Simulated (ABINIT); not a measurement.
# Quasiparticle gap of SrGaSiH (P3m1) in ABINIT, part 2 of 3

Aim: the G0W0 gap of SrGaSiH (P3m1) on LDA, step by step.

ABINIT 10.8.3; LDA and many-body steps on it, plane waves. Known limits of the many-body steps: not at the basis limit; mesh may overstate the screening; no spin-orbit coupling; coarse k mesh.

So far. Step 2 (Ground state): The gap is indirect, with the least direct gap 0.56 eV higher.

**3. Bands along the symmetry lines**

Level of this step: DFT, LDA, plane waves, norm-conserving pseudopotentials (ABINIT).

The cheap functional maps the bands first; the places of the edges decide which points the dearer methods must see.

Input file run.abi:

```
acell 3*1.0 Angstrom
rprim 
  4.188100000006 -0.000000000001 0.000000000000
  -2.094050000002 3.627000993595 0.000000000000
  0.000000000000 0.000000000000 5.002500000000
ntypat 4
znucl 38 31 14 1
natom 4
typat 1 2 3 4
xred 
  0.000000000000 0.000000000000 0.000000000000
  0.666666666667 0.333333333333 0.549400000000
  0.333333333333 0.666666666667 0.444400000000
  0.666666666667 0.333333333333 0.903100000000
pp_dirpath "pseudos"
pseudos "Sr.upf, Ga.upf, Si.upf, H.upf"
ecut 45
iscf -2
irdden 1
kptopt 0
nkpt 75
kpt 
  0.00000000 0.00000000 0.00000000
  0.06250000 0.00000000 0.00000000
  0.12500000 0.00000000 0.00000000
  0.18750000 0.00000000 0.00000000
  0.25000000 0.00000000 0.00000000
  0.31250000 0.00000000 0.00000000
  0.37500000 0.00000000 0.00000000
  0.43750000 0.00000000 0.00000000
  0.50000000 0.00000000 0.00000000
  0.47916667 0.04166667 0.00000000
  0.45833333 0.08333333 0.00000000
  0.43750000 0.12500000 0.00000000
  0.41666666 0.16666666 0.00000000
  0.39583333 0.20833333 0.00000000
  0.37500000 0.25000000 0.00000000
  0.35416666 0.29166666 0.00000000
  0.33333333 0.33333333 0.00000000
  0.29166666 0.29166666 0.00000000
  0.25000000 0.25000000 0.00000000
  0.20833333 0.20833333 0.00000000
  0.16666666 0.16666666 0.00000000
  0.12500000 0.12500000 0.00000000
  0.08333333 0.08333333 0.00000000
  0.04166667 0.04166667 0.00000000
  0.00000000 0.00000000 0.00000000
  0.00000000 0.00000000 0.06250000
  0.00000000 0.00000000 0.12500000
  0.00000000 0.00000000 0.18750000
  0.00000000 0.00000000 0.25000000
  0.00000000 0.00000000 0.31250000
  0.00000000 0.00000000 0.37500000
  0.00000000 0.00000000 0.43750000
  0.00000000 0.00000000 0.50000000
  0.06250000 0.00000000 0.50000000
  0.12500000 0.00000000 0.50000000
  0.18750000 0.00000000 0.50000000
  0.25000000 0.00000000 0.50000000
  0.31250000 0.00000000 0.50000000
  0.37500000 0.00000000 0.50000000
  0.43750000 0.00000000 0.50000000
  0.50000000 0.00000000 0.50000000
  0.47916667 0.04166667 0.50000000
  0.45833333 0.08333333 0.50000000
  0.43750000 0.12500000 0.50000000
  0.41666666 0.16666666 0.50000000
  0.39583333 0.20833333 0.50000000
  0.37500000 0.25000000 0.50000000
  0.35416666 0.29166666 0.50000000
  0.33333333 0.33333333 0.50000000
  0.29166666 0.29166666 0.50000000
  0.25000000 0.25000000 0.50000000
  0.20833333 0.20833333 0.50000000
  0.16666666 0.16666666 0.50000000
  0.12500000 0.12500000 0.50000000
  0.08333333 0.08333333 0.50000000
  0.04166667 0.04166667 0.50000000
  0.00000000 0.00000000 0.50000000
  0.50000000 0.00000000 0.50000000
  0.50000000 0.00000000 0.43750000
  0.50000000 0.00000000 0.37500000
  0.50000000 0.00000000 0.31250000
  0.50000000 0.00000000 0.25000000
  0.50000000 0.00000000 0.18750000
  0.50000000 0.00000000 0.12500000
  0.50000000 0.00000000 0.06250000
  0.50000000 0.00000000 0.00000000
  0.33333333 0.33333333 0.50000000
  0.33333333 0.33333333 0.43750000
  0.33333333 0.33333333 0.37500000
  0.33333333 0.33333333 0.31250000
  0.33333333 0.33333333 0.25000000
  0.33333333 0.33333333 0.18750000
  0.33333333 0.33333333 0.12500000
  0.33333333 0.33333333 0.06250000
  0.33333333 0.33333333 0.00000000
istwfk *1
nband 25
nbdbuf 2
tolwfr 1e-08
nstep 40
prtwf 0
prtvol 0
indata_prefix "in"
outdata_prefix "out"
tmpdata_prefix "tmp"
```

On the command line:

```console
> OMP_NUM_THREADS=1 mpirun -n 8 abinit run.abi > log
```

Numbers of over 12 decimals in the logs are rounded to 6 here.

The log of the run:

```text
.Version 10.8.3 of ABINIT. v10.8.2 released Aug 2026.

 Symmetries : space group P3 m 1 (#156); Bravais hP (primitive hexag.)
[... echo of the input left out ...]
== DATASET  1 ==================================================================
-   mpi_nproc: 8, omp_nthreads: 1 (-1 if OMP is not activated)

--- !DatasetInfo
iteration_state: {dtset: 1, }
dimensions: {natom: 4, nkpt: 75, mband: 25, nsppol: 1, nspinor: 1, nspden: 1, mpw: 7431, }
cutoff_energies: {ecut:  45.0, pawecutdg:  -1.0, }
electrons: {nelect:   3.60000000E+01, charge:   0.00000000E+00, occopt:   1.00000000E+00, tsmear:   1.00000000E-02, }

 Real(R)+Recip(G) space primitive vectors, cartesian coordinates (Bohr,Bohr^-1):
 R(1)=  7.9143620  0.0000000  0.0000000  G(1)=  0.1263526  0.0729497  0.0000000
 R(2)= -3.9571810  6.8540385  0.0000000  G(2)=  0.0000000  0.1458994  0.0000000
 R(3)=  0.0000000  0.0000000  9.4533549  G(3)=  0.0000000  0.0000000  0.1057826
 Unit cell volume ucvol=  5.1280047E+02 bohr^3
 Angles (23,13,12)=  9.00000000E+01  9.00000000E+01  1.20000000E+02 degrees

 getcut: wavevector=  0.0000  0.0000  0.0000  ngfft=  48  48  60
         ecut(hartree)=     45.000   => boxcut(ratio)=   2.00842

--- Pseudopotential description ------------------------------------------------
- Sr Generated using ONCVPSP code by D. R. Hamann
- 38.00000  10.00000  180309                  znucl, zion, pspdat
12 -1012 2 -1 1812                            pspcod,pspxc,lmax,lloc,mmax
     nproj     2     2     2
  pspatm : epsatm=   12.22067766
         --- l  ekb(1:nproj) -->
             0   10.067142    1.054393
             1    7.520551    1.675795
             2    4.085003    0.971115
 pspatm: atomic psp has been read  and splines computed

- Ga Generated using ONCVPSP code by D. R. Hamann
- 31.00000  21.00000  180309                  znucl, zion, pspdat
12 -1012 2 -1 1858                            pspcod,pspxc,lmax,lloc,mmax
     nproj     2     2     2
  pspatm : epsatm=   21.89818218
         --- l  ekb(1:nproj) -->
[...]
pspatm: atomic psp has been read  and splines computed

- Si Generated using ONCVPSP code by D. R. Hamann
- 14.00000   4.00000  180309                  znucl, zion, pspdat
12 -1012 2 -1 1510                            pspcod,pspxc,lmax,lloc,mmax
     nproj     2     2     2
  pspatm : epsatm=    6.67003958
         --- l  ekb(1:nproj) -->
[...]
pspatm: atomic psp has been read  and splines computed

- H Generated using ONCVPSP code by D. R. Hamann
-  1.00000   1.00000  180309                  znucl, zion, pspdat
12 -1012 1 -1 1180                            pspcod,pspxc,lmax,lloc,mmax
     nproj     2     1     0
  pspatm : epsatm=    0.35439867
         --- l  ekb(1:nproj) -->
[...]
1   -0.275071
 pspatm: atomic psp has been read  and splines computed

[...]
Non-SCF case, kpt   74 (  0.33333  0.33333  0.06250), residuals and eigenvalues=
[...]
Non-SCF case, kpt   75 (  0.33333  0.33333  0.00000), residuals and eigenvalues=
[...]
-3.2257E-01 -4.4678E-02 -3.5693E-02  8.2151E-02  1.1621E-01  1.9315E-01
  2.5068E-01  3.1620E-01  3.7111E-01  4.1149E-01  4.1219E-01  4.3284E-01
[...]
--- !ResultsGS
iteration_state: {dtset: 1, }
comment   : Summary of ground state results
lattice_vectors:
- [  7.9143620,  -0.0000000,   0.0000000, ]
- [ -3.9571810,   6.8540385,   0.0000000, ]
- [  0.0000000,   0.0000000,   9.4533549, ]
lattice_lengths: [   7.91436,    7.91436,    9.45335, ]
lattice_angles: [ 90.000,  90.000, 120.000, ] # degrees, (23, 13, 12)
lattice_volume:   5.1280047E+02
convergence: {deltae:  0.000E+00, res2:  0.000E+00, residm:  9.990E-09, diffor:  0.000E+00, }
etotal    :  -2.87116332E+02
entropy   :   0.00000000E+00
fermie    :   2.26148966E-01
cartesian_stress_tensor: null
pressure_GPa: null
xred      :
- [  0.0000E+00,   0.0000E+00,   0.0000E+00, Sr]
- [  6.6667E-01,   3.3333E-01,   5.4940E-01, Ga]
- [  3.3333E-01,   6.6667E-01,   4.4440E-01, Si]
- [  6.6667E-01,   3.3333E-01,   9.0310E-01,  H]
cartesian_forces: null
force_length_stats: {min: null, max: null, mean: null, }

 Integrated electronic density in atomic spheres:
 ------------------------------------------------
 Atom  Sphere_radius  Integrated_density
[...]
================================================================================

 ----iterations are completed or convergence reached----

 Mean square residual over all n,k,spin=   56.237E-10; max=  99.901E-10
 reduced coordinates (array xred) for    4 atoms
[...]
0.333333333333      0.666666666667      0.444400000000
       0.666666666667      0.333333333333      0.903100000000

 cartesian coordinates (angstrom) at end:
    1      0.000000     0.000000     0.000000
    2      2.094050     1.209000     2.748374
    3      6.7e-13     2.418001     2.223111
    4      2.094050     1.209000     4.517758
 length scales=  1.889726125908  1.889726125908  1.889726125908 bohr
              =  1.000000000000  1.000000000000  1.000000000000 angstroms
 prteigrs : about to open file out_EIG
 Eigenvalues (hartree) for nkpt=  75  k points:
 kpt#   1, nband= 25, wtk=  1.00000, kpt=  0.0000  0.0000  0.0000 (reduced coord)
[...]
kpt#   2, nband= 25, wtk=  1.00000, kpt=  0.0625  0.0000  0.0000 (reduced coord)
[...]
kpt#   3, nband= 25, wtk=  1.00000, kpt=  0.1250  0.0000  0.0000 (reduced coord)
[...]
kpt#  74, nband= 25, wtk=  1.00000, kpt=  0.3333  0.3333  0.0625 (reduced coord)
[...]
0.45403
 kpt#  75, nband= 25, wtk=  1.00000, kpt=  0.3333  0.3333  0.0000 (reduced coord)
[...]
-0.32543   -0.32477   -0.32364   -0.32286   -0.32257   -0.04468   -0.03569    0.08215
   0.11621    0.19315    0.25068    0.31620    0.37111    0.41149    0.41219    0.43284
   0.44345

== END DATASET(S) ==============================================================
================================================================================

 -outvars: echo values of variables after computation  --------
            nband          25
             nkpt          75
          spgroup         156
 [... the other variables as echoed above ...]

 Calculation completed.
```

Wall time 40 s (8 MPI ranks of Arm Neoverse V2, shared host); peak memory 0.79 GiB.

This step gave:

```yaml
gap: 0.3241 eV
k_of_the_valence_top: 0, 0, 0.5
k_of_the_conduction_bottom: 0.5, 0, 0
least_direct_gap: 0.8800 eV
```

The gap is 0.324 eV, as in the run before at this level.

The electronic bands at the labelled points (eV, zero at the top of the highest filled band):

| point | band 15 | band 16 | band 17 | band 18 | band 19 | band 20 | band 21 | band 22 |
| --- | --- | --- | --- | --- | --- | --- | --- | --- |
| Γ | -4.54 | -1.84 | -0.71 | -0.71 | 0.75 | 3.09 | 3.09 | 4.13 |
| halfway | -5.11 | -2.83 | -1.42 | -1.30 | 0.98 | 2.55 | 2.92 | 3.32 |
| M | -6.92 | -3.38 | -1.74 | -0.85 | 0.32 | 1.50 | 2.68 | 3.07 |
| halfway | -6.89 | -3.47 | -2.75 | -0.86 | 0.80 | 2.05 | 2.88 | 4.07 |
| K | -7.12 | -3.92 | -2.99 | -0.90 | 0.67 | 2.45 | 3.94 | 5.04 |
| halfway | -5.31 | -2.85 | -2.13 | -1.30 | 1.99 | 2.04 | 2.51 | 3.51 |
| Γ | -4.54 | -1.84 | -0.71 | -0.71 | 0.75 | 3.09 | 3.09 | 4.13 |
| halfway | -5.46 | -0.93 | -0.52 | -0.52 | 0.98 | 2.19 | 2.19 | 3.36 |
| A | -6.21 | -0.26 | -0.26 | 0.00 | 0.88 | 1.67 | 1.67 | 2.73 |
| halfway | -5.73 | -3.48 | -1.44 | -1.09 | 1.38 | 2.73 | 3.16 | 4.19 |
| L | -6.38 | -4.29 | -2.07 | -1.69 | 1.24 | 2.88 | 4.03 | 5.07 |
| halfway | -6.58 | -4.20 | -2.77 | -1.51 | 2.50 | 2.59 | 4.19 | 4.45 |
| H | -7.21 | -4.09 | -3.24 | -1.33 | 2.10 | 4.01 | 4.09 | 4.90 |
| halfway | -5.68 | -3.77 | -2.06 | -1.14 | 2.19 | 2.87 | 3.42 | 3.48 |
| A | -6.21 | -0.26 | -0.26 | 0.00 | 0.88 | 1.67 | 1.67 | 2.73 |
| jump to L | -6.38 | -4.29 | -2.07 | -1.69 | 1.24 | 2.88 | 4.03 | 5.07 |
| halfway | -6.69 | -3.82 | -1.92 | -1.31 | 0.59 | 2.24 | 3.74 | 3.82 |
| M | -6.92 | -3.38 | -1.74 | -0.85 | 0.32 | 1.50 | 2.68 | 3.07 |
| jump to H | -7.21 | -4.09 | -3.24 | -1.33 | 2.10 | 4.01 | 4.09 | 4.90 |
| halfway | -7.17 | -3.62 | -3.61 | -1.15 | 2.08 | 3.16 | 3.35 | 4.30 |
| K | -7.12 | -3.92 | -2.99 | -0.90 | 0.67 | 2.45 | 3.94 | 5.04 |

The electronic bands as a text plot (rows in eV, shown from -8.0 to 2.7 only):

```
    2.5 | + ++++++ +++  +  +  +   ++++     ++  +++ ++++ +  + + ++
    2.1 |    +    +   +++++    ++  ++      + ++   ++++   +  + +
    1.6 | +   ++++     +         ++ ++    +         + +   ++
    1.2 |+ ++         +    +   ++  +  ++++           + +       +
    0.7 |    ++  +++++      +++  ++                   + +       +
    0.3 |      ++                                        +++
   -0.2 |                        ***                 **
   -0.6 |*                 ******  ***             ***
   -1.1 |*** ***********  **   *   * *            * **   *** ****
   -1.5 | ******        ***   *       ************ *   **   *
   -2.0 |**     **      * ****      *  ***        * *  *****
   -2.4 |  *             *                **     *
   -2.9 |   *     *******            *      *  **  *            *
   -3.3 |    ******   *                      **           **** *
   -3.8 |          ***                            *      *   ****
   -4.2 |                             ************     **   *
   -4.6 |***              *****
   -5.1 |   *           **
   -5.5 |    *                 **     *           *
   -6.0 |     *        *         ***** *         * ****
   -6.4 |      *      *                 ****   **      **
   -6.9 |       **** *                      ***          ***
   -7.3 |           *                        *              *****
   -7.8 |        *** *                     ** *
         Γ      M   K        Γ    A      L   H       A|L  M|H   K
```

**4. Empty states on the mesh, 3×3×2 mesh, 74 bands**

The sums over transitions need many empty states on a uniform mesh; this step solves for them.

Input file run.abi:

```
acell 3*1.0 Angstrom
rprim 
  4.188100000006 -0.000000000001 0.000000000000
  -2.094050000002 3.627000993595 0.000000000000
  0.000000000000 0.000000000000 5.002500000000
ntypat 4
znucl 38 31 14 1
natom 4
typat 1 2 3 4
xred 
  0.000000000000 0.000000000000 0.000000000000
  0.666666666667 0.333333333333 0.549400000000
  0.333333333333 0.666666666667 0.444400000000
  0.666666666667 0.333333333333 0.903100000000
pp_dirpath "pseudos"
pseudos "Sr.upf, Ga.upf, Si.upf, H.upf"
ecut 45
ngkpt 3 3 2
nshiftk 1
shiftk 0 0 0
kptopt 1
chksymbreak 0
iscf -2
irdden 1
istwfk *1
nband 74
nbdbuf 6
tolwfr 1e-09
nstep 60
prtvol 0
indata_prefix "in"
outdata_prefix "out"
tmpdata_prefix "tmp"
```

The log of the run:

```text
.Version 10.8.3 of ABINIT. v10.8.2 released Aug 2026.

 Symmetries : space group P3 m 1 (#156); Bravais hP (primitive hexag.)
[... echo of the input left out ...]
== DATASET  1 ==================================================================
-   mpi_nproc: 8, omp_nthreads: 1 (-1 if OMP is not activated)
-    --> not optimal distribution: autoparal keyword recommended in input file <--

--- !DatasetInfo
iteration_state: {dtset: 1, }
dimensions: {natom: 4, nkpt: 6, mband: 74, nsppol: 1, nspinor: 1, nspden: 1, mpw: 7415, }
cutoff_energies: {ecut:  45.0, pawecutdg:  -1.0, }
electrons: {nelect:   3.60000000E+01, charge:   0.00000000E+00, occopt:   1.00000000E+00, tsmear:   1.00000000E-02, }

 Real(R)+Recip(G) space primitive vectors, cartesian coordinates (Bohr,Bohr^-1):
 R(1)=  7.9143620  0.0000000  0.0000000  G(1)=  0.1263526  0.0729497  0.0000000
 R(2)= -3.9571810  6.8540385  0.0000000  G(2)=  0.0000000  0.1458994  0.0000000
 R(3)=  0.0000000  0.0000000  9.4533549  G(3)=  0.0000000  0.0000000  0.1057826
 Unit cell volume ucvol=  5.1280047E+02 bohr^3
 Angles (23,13,12)=  9.00000000E+01  9.00000000E+01  1.20000000E+02 degrees

 getcut: wavevector=  0.0000  0.0000  0.0000  ngfft=  48  48  60
         ecut(hartree)=     45.000   => boxcut(ratio)=   2.00842

--- Pseudopotential description ------------------------------------------------
- Sr Generated using ONCVPSP code by D. R. Hamann
- 38.00000  10.00000  180309                  znucl, zion, pspdat
12 -1012 2 -1 1812                            pspcod,pspxc,lmax,lloc,mmax
     nproj     2     2     2
  pspatm : epsatm=   12.22067766
         --- l  ekb(1:nproj) -->
             0   10.067142    1.054393
             1    7.520551    1.675795
             2    4.085003    0.971115
 pspatm: atomic psp has been read  and splines computed

- Ga Generated using ONCVPSP code by D. R. Hamann
- 31.00000  21.00000  180309                  znucl, zion, pspdat
12 -1012 2 -1 1858                            pspcod,pspxc,lmax,lloc,mmax
     nproj     2     2     2
  pspatm : epsatm=   21.89818218
         --- l  ekb(1:nproj) -->
[...]
pspatm: atomic psp has been read  and splines computed

- Si Generated using ONCVPSP code by D. R. Hamann
- 14.00000   4.00000  180309                  znucl, zion, pspdat
12 -1012 2 -1 1510                            pspcod,pspxc,lmax,lloc,mmax
     nproj     2     2     2
  pspatm : epsatm=    6.67003958
         --- l  ekb(1:nproj) -->
[...]
pspatm: atomic psp has been read  and splines computed

- H Generated using ONCVPSP code by D. R. Hamann
-  1.00000   1.00000  180309                  znucl, zion, pspdat
12 -1012 1 -1 1180                            pspcod,pspxc,lmax,lloc,mmax
     nproj     2     1     0
  pspatm : epsatm=    0.35439867
         --- l  ekb(1:nproj) -->
[...]
1   -0.275071
[...]
Non-SCF case, kpt    1 (  0.00000  0.00000  0.00000), residuals and eigenvalues=
  3.25E-10  4.96E-10  4.41E-10  8.25E-10  3.95E-10  9.89E-10  2.12E-10  9.32E-10
  5.95E-10  2.55E-10  4.16E-10  4.14E-10  6.83E-10  3.73E-10  1.99E-10  9.91E-10
  2.00E-10  7.32E-10  8.10E-10  2.65E-10  4.32E-10  2.36E-10  9.44E-10  4.61E-10
[...]
6.14E-05  1.51E-06
 -5.0332E+00 -3.2386E+00 -3.2374E+00 -3.2374E+00 -1.0690E+00 -4.1299E-01
 -4.0598E-01 -4.0598E-01 -3.2651E-01 -3.2425E-01 -3.2425E-01 -3.2290E-01
 -3.2290E-01 -1.4720E-01  5.9456E-02  1.5852E-01  2.0001E-01  2.0001E-01
[...]
1.3601E+00  1.3993E+00  1.4013E+00  1.4355E+00  1.4355E+00  1.4994E+00
  1.4994E+00  1.5129E+00  1.5129E+00  1.5349E+00  1.5420E+00  1.5420E+00
  1.5640E+00  1.5765E+00
 prteigrs : prtvol=0 or 1, do not print more k-points.

--- !ResultsGS
iteration_state: {dtset: 1, }
comment   : Summary of ground state results
lattice_vectors:
- [  7.9143620,  -0.0000000,   0.0000000, ]
- [ -3.9571810,   6.8540385,   0.0000000, ]
- [  0.0000000,   0.0000000,   9.4533549, ]
lattice_lengths: [   7.91436,    7.91436,    9.45335, ]
lattice_angles: [ 90.000,  90.000, 120.000, ] # degrees, (23, 13, 12)
lattice_volume:   5.1280047E+02
convergence: {deltae:  0.000E+00, res2:  0.000E+00, residm:  9.912E-10, diffor:  0.000E+00, }
etotal    :  -2.87116332E+02
entropy   :   0.00000000E+00
fermie    :   2.26148966E-01
cartesian_stress_tensor: null
pressure_GPa: null
xred      :
- [  0.0000E+00,   0.0000E+00,   0.0000E+00, Sr]
- [  6.6667E-01,   3.3333E-01,   5.4940E-01, Ga]
- [  3.3333E-01,   6.6667E-01,   4.4440E-01, Si]
- [  6.6667E-01,   3.3333E-01,   9.0310E-01,  H]
cartesian_forces: null
force_length_stats: {min: null, max: null, mean: null, }

 Integrated electronic density in atomic spheres:
 ------------------------------------------------
 Atom  Sphere_radius  Integrated_density
[...]
================================================================================

 ----iterations are completed or convergence reached----

 Mean square residual over all n,k,spin=   50.415E-11; max=  99.122E-11
 reduced coordinates (array xred) for    4 atoms
[...]
0.333333333333      0.666666666667      0.444400000000
       0.666666666667      0.333333333333      0.903100000000

 cartesian coordinates (angstrom) at end:
    1      0.000000     0.000000     0.000000
    2      2.094050     1.209000     2.748374
    3      6.7e-13     2.418001     2.223111
    4      2.094050     1.209000     4.517758
 length scales=  1.889726125908  1.889726125908  1.889726125908 bohr
              =  1.000000000000  1.000000000000  1.000000000000 angstroms
 prteigrs : about to open file out_EIG
 Eigenvalues (hartree) for nkpt=   6  k points:
 kpt#   1, nband= 74, wtk=  0.05556, kpt=  0.0000  0.0000  0.0000 (reduced coord)
[...]
1.32976    1.32976    1.35106    1.35106    1.36005    1.39928    1.40130    1.43548
   1.43548    1.49937    1.49937    1.51293    1.51293    1.53493    1.54202    1.54205
   1.56398    1.57647
 prteigrs : prtvol=0 or 1, do not print more k-points.

== END DATASET(S) ==============================================================
================================================================================

 -outvars: echo values of variables after computation  --------
            nband          74
             nkpt           6
          spgroup         156
 [... the other variables as echoed above ...]

 Calculation completed.
```

Wall time 16 s (8 MPI ranks); peak memory 0.64 GiB; 2.1 min of CPU time.

Numbers from this step:

```yaml
gap: 0.6675 eV
k_of_the_valence_top: 0, 0, 0.5
k_of_the_conduction_bottom: 0.3333, 0.3333, 0
least_direct_gap: 0.8800 eV
k_points_computed: 6
lowest_point_of_the_top_converged_band_above_the_valence_top: 34.56 eV
```

On this mesh the gap is 0.667 eV. The earlier step found 0.324 eV, so this mesh misses an edge.

[end of part 2 of 3]

[Paths, hosts, dates, memory and timing lines, banners, echoed tables and standing remarks are left out of the program output.]

[Logs are printed without paths, hosts, clocks, repeated set-up lines and the standing remarks that a program may print on its own settings, such as how far it seeks lower states.]

[Runs of the session that timed out or met a known fault of the program may be left out.]

[Hosts, paths, dates, database ids (printed as entryN), source tags and the programs' standing remarks are cut or masked in the printed files.]

[G0W0 gaps are taken among the corrected bands and points alone; a level outside them can change the order at an edge.]

[Where the unnamed code stands beside ABINIT at settings called matched, ABINIT's density can come from a denser mesh and the files from another edition; pairs whose starting gaps differed by over 0.03 eV were left out, so agreement reads better than it is.]
